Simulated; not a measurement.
The system is GdAlGe, space group Cmcm.

The structure is orthorhombic, space group Cmcm (No. 63). The conventional cell has a = 4.049 Å, b = 10.574 Å, c = 5.790 Å, α = 90.00°, β = 90.00°, γ = 90.00°. Nearest to Gd lie 5 Ge at 2.98 to 3.11 Å and 4 Al at 3.19 Å. Nearest to Al lie 4 Ge at 2.72 Å and 2 Al at 2.89 Å and 4 Gd at 3.19 Å. Nearest to Ge lie 4 Al at 2.72 Å and 5 Gd at 2.98 to 3.11 Å. Farther neighbours are not listed.

```yaml
crystal:
  lattice:
    - [2.02472, -5.28698, 0.00000]
    - [2.02472, 5.28698, 0.00000]
    - [0.00000, 0.00000, 5.78968]
  atoms:
    - { symbol: Gd, position: [0.68931, 0.31069, 0.75000] }
    - { symbol: Gd, position: [0.31069, 0.68931, 0.25000] }
    - { symbol: Al, position: [0.00000, 0.00000, 0.00000] }
    - { symbol: Al, position: [0.00000, 0.00000, 0.50000] }
    - { symbol: Ge, position: [0.39558, 0.60442, 0.75000] }
    - { symbol: Ge, position: [0.60442, 0.39558, 0.25000] }
```

Method: PBEsol with U = 6 eV on Gd f; plane-wave spin-polarised DFT, collinear, default PAW files, self-consistent single point. Settings: cutoff 420 eV, 10×10×6 k-mesh, Fermi-Dirac occupations, smearing width 0.1 eV, search for lower states off, initial order ferro ++, supercell matrix ([1, 0, 0], [0, 1, 0], [0, 0, 1]), start orbitals atoms, PAW set soft 2, starting moments 7 7 0 0 0 0 μB. The run is spin-polarised. Functional: PBEsol with U = 6 eV on Gd f. The cell is a computed entry of a database, at its computed volume; whether it is the phase that this substance takes at low temperature was not checked, so the results belong to this structure alone. The program's own search for lower states was off in the run that this rests on. The 4f shell is half filled, so it carries no orbital moment to first order.

**Question.** What does the calculation give for the site moment?

By Hund's rule a half-filled 4f shell holds seven parallel spins, so Gd carries about 7 μB. The site moments add up to 14.01 μB, near the cell's 14.21 μB; the rest lies between the atoms. Symmetry leaves 3 kinds of site among the 6 atoms, and equivalent atoms carry values of equal size. Of the site moment by atom, the largest in size is 7.06 μB, on Gd1.

Site moment by atom:

```tsv
atom	site moment (μB)
Gd1	7.06
Gd2	7.06
Al3	-0.03
Al4	-0.03
Ge5	-0.03
Ge6	-0.03
```

Measured cost: 67 s on 4 threads of Intel Xeon Platinum 8259CL at 2.50GHz (Skylake/Cascade Lake), shared host (SCF, PBEsol+U, spin-polarised, GdAlGe, 6 atoms, k-mesh 10×10×6, cutoff 420 eV).

[Logs and program files are shortened in this print: banners, set-up blocks, solver, clock and traceback lines can be left out without a mark of their own.]

[Logs are printed without paths, hosts, clocks, repeated set-up lines and the standing remarks that a program may print on its own settings, such as how far it seeks lower states.]

[Hosts, paths, dates, database ids (printed as entryN), source tags and the programs' standing remarks are cut or masked in the printed files.]

[Where a cell is said to come from a database of computed structures, the database is the Materials Project.]
